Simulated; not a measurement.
## How many bands does the GW gap of HfS2 (layers cut from the bulk crystal) need?

Wanted: a G0W0 gap for HfS2 (layers cut from the bulk crystal) that is converged in bands and cutoff, or an estimate of the limit.

Method: G0W0 on PBE, plane waves, PAW; PAW set soft_1.

### Step 1. The structure

The cell holds 6 atoms: 4 S and 2 Hf. Cell: a = 3.616 Å, b = 3.616 Å, c = 40.600 Å, α = 90.0°, β = 90.0°, γ = 120.0°. It derives from HfS2. Regions: layer 1, 3 atoms (2 S and 1 Hf); layer 2, 3 atoms (2 S and 1 Hf). Vacuum lies along c.

The structure was relaxed with PBE-D3(BJ). The runs that relaxed it are not among those shown. Spin-orbit coupling is left out unless a step names it. The Coulomb interaction is cut off across the vacuum.

### Step 2. 154 empty bands, screening to 28 eV

Now the one-shot GW correction: screening in the RPA, then the self-energy of the levels asked for. This step takes PAW set soft_1 files.

input.yaml

```yaml
crystal:
  lattice:
    - [3.6160526248, 0.0, 0.0]
    - [-1.8080263124, 3.1315934345, 0.0]
    - [0.0, 0.0, 40.6]
  atoms:
    - { symbol: S, position: [0.3333333333, 0.6666666667, 0.3928857554] }
    - { symbol: Hf, position: [0.0, 0.0, 0.4287355543] }
    - { symbol: S, position: [0.6666666667, 0.3333333333, 0.4645152902] }
    - { symbol: S, position: [0.3333333333, 0.6666666667, 0.5354847098] }
    - { symbol: Hf, position: [0.0, 0.0, 0.5712644457] }
    - { symbol: S, position: [0.6666666667, 0.3333333333, 0.6071142446] }
  periodic: [true, true, false]
kpoints:
  mp_grid: { grid: [6, 6, 1] }
hamiltonian:
  xc: pbe
  pseudopotentials: { kind: paw, paw: { folder: soft_1 } }
scf:
  occupations: { method: fixed }
gw:
  n_empty_bands: 154
  ecut_chi: 28
  qp_bands: [v2, c2]
  qp_kpoints: band_edges
  screening: { model: contour_deformation }
```

Started as:

```bash
dft run input.yaml --threads 4 --pin off --max-ram 17510MiB --backend cpu --events-out ev --progress --plain --runs-dir out
```

Numbers of over 12 decimals in the logs are rounded to 6 here.

What it wrote:

```text
Engine: dft, aarch64-unknown-linux-gnu
Pseudopotentials: kind: paw
Pseudopotential: S, paw, valence charge 6, recommended cutoff 420 eV (normal), soft_1/S.paw
Pseudopotential: Hf, paw, valence charge 26, recommended cutoff 420 eV (normal), soft_1/Hf.paw
Functional definition: PBE
  parameter kappa = 0.804
  parameter beta = 0.066725
  exchange = pbe_x(kappa = kappa, mu = beta*pi^2/3)
  correlation = pbe_c(beta = beta)
Crystal: 6 atoms, lattice volume = 459.755 Å³
Basis set: ecut = 420 eV, 8871 PW (Γ)
Bands: 46, of which v1, the nominal top of the filled ones, is band 38 counted from 1 (37 counted from 0)
Symmetry: 12 space group operations
Space group: P-3m1 (ITA 164), of the structure as read, at distance tolerance 7.7e-5 Å
k-points: 7 of 36
Non-local potential: S, projectors of the file, l = 0: 2, l = 1: 2, l = 2: 1
Non-local potential: Hf, projectors of the file, l = 0: 3, l = 1: 2, l = 2: 2, l = 3: 3
PAW form: soft (Blöchl's): semilocal exchange-correlation on the pseudo side does not see the compensation charge
PAW one-centre angular grid: S, 110 points (default); XC on 64 Gauss nodes
PAW one-centre angular grid: Hf, 590 points (default); XC on 64 Gauss nodes
Initial density: superposition of atomic densities (neutral atoms: chi_scale 0, normalization atom)
Initial wavefunctions: pseudopotential atomic-orbital guess
Functional: x = pbe(κ = 0.804, μ = 0.219515), c = pbe(β = 0.066725)
SCF iter   1: F=—  HF=-35063.761707 eV  |F-HF|=—  |Δ(HF+E_count)|=         —  Δρ=2.84e-2  dr2=5.95e0  ethr=3.10e-3  ⟨swp⟩=7.0  Hψ=1551  notcnv=0  defer=39
preconditioner: auto → Resta (q_TF=auto, 2.021 Å⁻¹)  ε∞=2.3  [insulator: Δε(μ)=2.099 eV  Ē_g=11.602 eV  n_scr=44 (ndim 8)  ℏωp=13.4 eV  f_vac=0.699  ε∞_Penn≈2.3  vacuum switching on, ρ_ref=9.8e-3 e/Å³]
SCF iter   2: F=—  HF=-35062.112653 eV  |F-HF|=—  |Δ(HF+E_count)|=    1.65e0  Δρ=1.11e-2  dr2=6.61e-1  ethr=3.10e-3  ⟨swp⟩=4.3  Hψ=785  notcnv=0  defer=38
SCF iter   3: F=—  HF=-35062.009160 eV  |F-HF|=—  |Δ(HF+E_count)|=   1.03e-1  Δρ=5.62e-3  dr2=1.31e-1  ethr=8.70e-4  ⟨swp⟩=3.4  Hψ=732  notcnv=0  defer=40
SCF iter   4: F=—  HF=-35062.009937 eV  |F-HF|=—  |Δ(HF+E_count)|=   7.76e-4  Δρ=2.49e-3  dr2=1.75e-2  ethr=1.73e-4  ⟨swp⟩=3.3  Hψ=674  notcnv=0  defer=42
SCF iter   5: F=—  HF=-35062.014170 eV  |F-HF|=—  |Δ(HF+E_count)|=   4.23e-3  Δρ=6.04e-4  dr2=7.42e-3  ethr=2.31e-5  ⟨swp⟩=4.0  Hψ=715  notcnv=0  defer=42
SCF iter   6: F=—  HF=-35062.012755 eV  |F-HF|=—  |Δ(HF+E_count)|=   1.42e-3  Δρ=2.97e-4  dr2=2.01e-3  ethr=9.76e-6  ⟨swp⟩=4.1  Hψ=597  notcnv=0  defer=42
SCF iter   7: F=—  HF=-35062.012478 eV  |F-HF|=—  |Δ(HF+E_count)|=   2.76e-4  Δρ=1.21e-4  dr2=6.62e-5  ethr=2.64e-6  ⟨swp⟩=3.1  Hψ=568  notcnv=0  defer=42
SCF iter   8: F=—  HF=-35062.012513 eV  |F-HF|=—  |Δ(HF+E_count)|=   3.42e-5  Δρ=5.17e-5  dr2=1.04e-5  ethr=8.71e-8  ⟨swp⟩=3.1  Hψ=789  notcnv=0  defer=40
SCF iter   9: F=—  HF=-35062.012522 eV  |F-HF|=—  |Δ(HF+E_count)|=   9.64e-6  Δρ=2.47e-5  dr2=2.17e-6  ethr=1.36e-8  ⟨swp⟩=2.9  Hψ=657  notcnv=0  defer=40
SCF iter  10: F=—  HF=-35062.012522 eV  |F-HF|=—  |Δ(HF+E_count)|=   1.63e-7  Δρ=1.18e-5  dr2=5.54e-7  ethr=2.86e-9  ⟨swp⟩=2.9  Hψ=677  notcnv=0  defer=40
SCF iter  11: F=-35062.012522 eV  HF=-35062.012522 eV  |F-HF|=8.10e-9  |Δ(HF+E_count)|=   1.54e-7  Δρ=1.22e-6  dr2=1.04e-8  ethr=1.32e-10  ⟨swp⟩=22.4  Hψ=2340  notcnv=0
SCF 1 converged in 11 iterations: F = -35062.012522 eV  dr2 = 1.04e-8
  greatest PAW one-centre occupation: 0.999 electrons in one spin orbital (limit 2), on the Hf atom at site 4 (counted from 0), in its partial waves of l = 0
NSCF: frozen V_eff on 7 k-points
G₀W₀ screening: q 1/7
[... further progress lines ...]
SCF converged after 11 iterations
Free energy (F): -35062.012522 eV
Harris-Foulkes:  -35062.012522 eV  (|F-HF|=8.10e-9)
Internal energy: -35062.012522 eV  (E = F + TS)
E sigma→0 (E₀):  -35062.012522 eV
Fermi energy:    -6.319171 eV
--- Per-component energies (eV) ---
  E_band       = -1580.643953
  E_kinetic    = 1232.900511
  E_local      = -324787.365262  (includes V_loc(G=0)·N_el)
  E_nonlocal   = 260.167358
  E_hartree    = 161355.424030
  E_xc         = -888.015161
  E_vxc        = -839.397474  (∫ρ·V_xc dr)
  E_paw        = -17829.696202  (= ΣΔE_a)
  E_vpaw       = -157.811082  (= ΣTr[D̂ρ^β])
  E_aug_tail   = 0.000163  (compensation charges beyond the density's cutoff)
  E_ewald      = 145594.572042
  E_smearing   = -0.000000  (= −TS)
  E_closure    = -0.000000  (closes the sum)
  Σ components = -35062.012522   (vs F -35062.012522, Δ=0.00e0)
--- Band table (eV; the first three rows and the last of 7) ---
  k-point 0: bands = [... 34 lower, -6.4042, -6.4042, -6.3192, -6.3192, -4.3095, -4.3095, -4.2824, -4.2824, ... 4 higher]
  k-point 1: bands = [... 34 lower, -7.0808, -7.0068, -6.8919, -6.5518, -4.4486, -4.4261, -3.5238, -3.5130, ... 4 higher]
  k-point 2: bands = [... 34 lower, -7.5054, -7.4727, -7.3358, -7.0442, -4.9874, -4.9195, -2.6238, -2.5716, ... 4 higher]
  k-point 6: bands = [... 34 lower, -8.3462, -8.1527, -8.1527, -8.0218, -3.5888, -3.4803, -2.8496, -2.8496, ... 4 higher]
--- G₀W₀: contour deformation, 7 samples at zero and on the imaginary axis and 1 off it, 36 q-points, 154 empty bands' worth ---
  eigenvalues of the whole cell's RPA ε∞ on this k-mesh (on a slab, of 1 + 4πα/V) = 1.2273, 4.1647, 4.1647; static W/v taken at q = 0 is 0.411903
  gw.qp_kpoints: band_edges: 4 of 7 stored k-points solved, in 1 pass; an edge of the gap read off the rows below is read off those points alone
    valence top: of the k-points left out ik 4 came nearest to being solved in a further pass, in band 38 (counted from 1, as in the quasiparticle table): it holds the edge there only if its correction is more favourable than any solved in that band by at least 0.577 eV; those differ by 0.140 eV
    conduction bottom: of the k-points left out ik 5 came nearest to being solved in a further pass, in band 39 (counted from 1, as in the quasiparticle table): it holds the edge there only if its correction is more favourable than any solved in that band by at least 0.886 eV; those differ by 0.173 eV
    ik  band        ε_KS         Σx   Σc(E_QP)       V_xc       Z   E_QP_lin       E_QP  E_QP is
     0    37     -6.3192   -18.6550     2.2900   -16.3851  0.7500    -6.2991    -6.2991  root
     0    38     -6.3192   -18.6550     2.2900   -16.3851  0.7500    -6.2991    -6.2991  root
     0    39     -4.3095   -10.7417    -4.0400   -15.8705  0.7499    -3.1744    -3.2206  root
     0    40     -4.3095   -10.7417    -4.0400   -15.8705  0.7499    -3.1744    -3.2206  root
     1    37     -6.8919   -18.1709     2.2273   -15.9265  0.7446    -6.9089    -6.9089  root
     1    38     -6.5518   -18.1257     2.4347   -15.6513  0.7420    -6.5916    -6.5916  root
     1    39     -4.4486   -10.4594    -3.8154   -15.2940  0.7520    -3.3912    -3.4294  root
     1    40     -4.4261   -10.4575    -3.8464   -15.3285  0.7507    -3.3624    -3.4016  root
     2    37     -7.3358   -18.4048     2.5686   -15.7401  0.7389    -7.4321    -7.4319  root
     2    38     -7.0442   -18.1675     2.5955   -15.4879  0.7349    -7.1284    -7.1282  root
     2    39     -4.9874   -10.0676    -3.5477   -14.5542  0.7558    -4.0194    -4.0486  root
     2    40     -4.9195   -10.2432    -3.4988   -14.6912  0.7549    -3.9404    -3.9703  root
     3    37     -7.3708   -18.1403     2.7159   -15.2915  0.7312    -7.5042    -7.5036  root
     3    38     -7.3350   -18.6629     2.7272   -15.8163  0.7389    -7.4548    -7.4544  root
     3    39     -5.1827   -10.2197    -3.3697   -14.5053  0.7559    -4.2403    -4.2667  root
     3    40     -5.1087   -10.3727    -3.3323   -14.6344  0.7551    -4.1515    -4.1794  root
```

The job ended after 46 s (4 threads of Arm Neoverse V2, shared host; peak memory 1.4 GiB; 2.9 min of CPU time).

This step gave:

```
bands summed                                 : 192
plane waves in the screening matrix          : 173
q-points in the mesh                         : 36
G0W0 gap on the mesh                         : 2.032 eV
k of the valence top                         : 0, 0, 0
k of the conduction bottom                   : 0, -0.5, 0
starting gap on the mesh                     : 1.137 eV
Z at the valence top                         : 0.7500
Z at the conduction bottom                   : 0.7559
least direct G0W0 gap on the computed points : 3.078 eV
```

The gap on the mesh goes from 1.14 eV to 2.03 eV, a correction of +0.90 eV. Between the two edge states, bare exchange in place of the xc potential would open the gap by 6.56 eV, and correlation takes back 5.66 eV.

### Step 3. 369 empty bands, screening to 50 eV

Another rung: the empty bands reach about as high as the screening cutoff, so the two stay in balance.

input.yaml, as its differences from that of step 2:

```diff
@@ -20,5 +20,6 @@
   occupations: { method: fixed }
+  convergence: { dr2_threshold: 1.0e-10 }
 gw:
-  n_empty_bands: 154
-  ecut_chi: 28
+  n_empty_bands: 369
+  ecut_chi: 50.0
   qp_bands: [v2, c2]
```

What it wrote:

```text
[...]
Crystal: 6 atoms, lattice volume = 459.755 Å³
Basis set: ecut = 420 eV, 8871 PW (Γ)
Bands: 46, of which v1, the nominal top of the filled ones, is band 38 counted from 1 (37 counted from 0)
[... 1 set-up line as in the run before ...]
[...]
k-points: 7 of 36
[...]
SCF iter   1: F=—  HF=-35063.761707 eV  |F-HF|=—  |Δ(HF+E_count)|=         —  Δρ=2.84e-2  dr2=5.95e0  ethr=3.10e-3  ⟨swp⟩=7.0  Hψ=1551  notcnv=0  defer=39
[...]
SCF iter  14: F=-35062.012522 eV  HF=-35062.012522 eV  |F-HF|=7.28e-11  |Δ(HF+E_count)|=  2.18e-10  Δρ=5.41e-8  dr2=1.82e-11  ethr=1.00e-12  ⟨swp⟩=23.0  Hψ=1868  notcnv=0
SCF 1 converged in 14 iterations: F = -35062.012522 eV  dr2 = 1.82e-11
[...]
NSCF: frozen V_eff on 7 k-points
G₀W₀ screening: q 1/7
[... further progress lines ...]
SCF converged after 14 iterations
Free energy (F): -35062.012522 eV
[...]
Internal energy: -35062.012522 eV  (E = F + TS)
E sigma→0 (E₀):  -35062.012522 eV
Fermi energy:    -6.319120 eV
[...]
--- Band table (eV; the first three rows and the last of 7) ---
  k-point 0: bands = [... 34 lower, -6.4041, -6.4041, -6.3191, -6.3191, -4.3095, -4.3095, -4.2824, -4.2824, ... 4 higher]
  k-point 1: bands = [... 34 lower, -7.0808, -7.0068, -6.8919, -6.5518, -4.4486, -4.4261, -3.5237, -3.5129, ... 4 higher]
  k-point 2: bands = [... 34 lower, -7.5054, -7.4727, -7.3358, -7.0441, -4.9874, -4.9195, -2.6238, -2.5716, ... 4 higher]
  k-point 6: bands = [... 34 lower, -8.3462, -8.1527, -8.1527, -8.0218, -3.5888, -3.4803, -2.8496, -2.8496, ... 4 higher]
[...]
0    37     -6.3191   -18.6550     2.0290   -16.3851  0.7405    -6.5615    -6.5600  root
     0    38     -6.3191   -18.6550     2.0290   -16.3851  0.7405    -6.5615    -6.5600  root
     0    39     -4.3095   -10.7417    -4.3194   -15.8705  0.7431    -3.4774    -3.5001  root
     0    40     -4.3095   -10.7417    -4.3194   -15.8705  0.7431    -3.4774    -3.5001  root
     1    37     -6.8919   -18.1708     1.9742   -15.9265  0.7360    -7.1640    -7.1620  root
     1    38     -6.5518   -18.1257     2.1944   -15.6512  0.7324    -6.8340    -6.8318  root
     1    39     -4.4486   -10.4594    -4.0809   -15.2940  0.7449    -3.6759    -3.6949  root
     1    40     -4.4261   -10.4575    -4.1136   -15.3285  0.7436    -3.6492    -3.6687  root
[...]
3    37     -7.3707   -18.1402     2.4948   -15.2915  0.7220    -7.7290    -7.7247  root
     3    38     -7.3349   -18.6629     2.4859   -15.8163  0.7306    -7.6999    -7.6956  root
     3    39     -5.1826   -10.2198    -3.6172   -14.5053  0.7489    -4.5017    -4.5143  root
     3    40     -5.1087   -10.3727    -3.5800   -14.6344  0.7478    -4.4137    -4.4270  root
```

Wall time 2.3 min (4 threads); peak memory 2.9 GiB; 9 min of CPU time.

This step gave:

```yaml
bands_summed: 407
plane_waves_in_the_screening_matrix: 359
q_points_in_the_mesh: 36
g0w0_gap_on_the_mesh: 2.046 eV
k_of_the_valence_top: 0, 0, 0
k_of_the_conduction_bottom: 0, -0.5, 0
starting_gap_on_the_mesh: 1.136 eV
z_at_the_valence_top: 0.7405
z_at_the_conduction_bottom: 0.7489
least_direct_g0w0_gap_on_the_computed_points: 3.057 eV
```

Against the run with 6×6×1 mesh, 154 empty bands, screening to 28 eV, PAW set soft_1 files, the gap moves by +0.013 eV.

### Step 4. Side by side

Times are wall times on 4 threads of Arm Neoverse V2, shared host, good to a factor of about two.

```csv
mesh,files,frequency,bands summed,cutoff (eV),start (eV),G0W0 (eV),time,host memory (GiB)
6×6×1,PAW set soft_1,contour deformation,192,28,1.137,2.032,46 s,1.4
6×6×1,PAW set soft_1,contour deformation,407,50,1.136,2.046,2.3 min,2.9
```

How the two edges are built up, in eV (the quasiparticle level is the starting level plus Σx plus Σc less Vxc):

```
      run               edge  start      Σx     Σc     Vxc     Z     QP
192 bands        valence top  -6.32  -18.66   2.29  -16.39  0.75  -6.30
192 bands  conduction bottom  -5.18  -10.22  -3.37  -14.51  0.76  -4.27
407 bands        valence top  -6.32  -18.66   2.03  -16.39  0.74  -6.56
407 bands  conduction bottom  -5.18  -10.22  -3.62  -14.51  0.75  -4.51
```

### Step 5. What came out

| Property | Result |
| --- | --- |
| 192 bands, 28 eV | 2.032 eV |
| 407 bands, 50 eV | 2.046 eV |
| estimated limit in bands and cutoff | 2.06 eV |
| mesh and start | 6×6×1, PBE |

In words: A line in one over the bands through the two rungs gives 2.06 eV, +0.01 eV from the top rung; with two points alone it is an unchecked estimate. The rungs stand 0.03 eV (192 bands) and 0.01 eV (407 bands) from it. From 192 to 407 bands the gap moves by +0.01 eV while the time grows 3.0-fold. Σc changes by −0.26 eV at the valence top and −0.25 eV at the conduction bottom, so the levels themselves move more than the gap between them. The mesh in the plane is coarse for a sheet; gap and any exciton binding can still move on denser ones. The many-body steps are scalar-relativistic: spin-orbit coupling is not in them.

[Paths, hosts, dates, memory and timing lines, banners, echoed tables and standing remarks are left out of the program output.]

[Logs are printed without paths, hosts, clocks, repeated set-up lines and the standing remarks that a program may print on its own settings, such as how far it seeks lower states.]

[Runs of the session that timed out or met a known fault of the program may be left out.]

[Cells called generated may have been cut or substituted from an entry of the Crystallography Open Database or the Materials Project.]

[Hosts, paths, dates, database ids (printed as entryN), source tags and the programs' standing remarks are cut or masked in the printed files.]
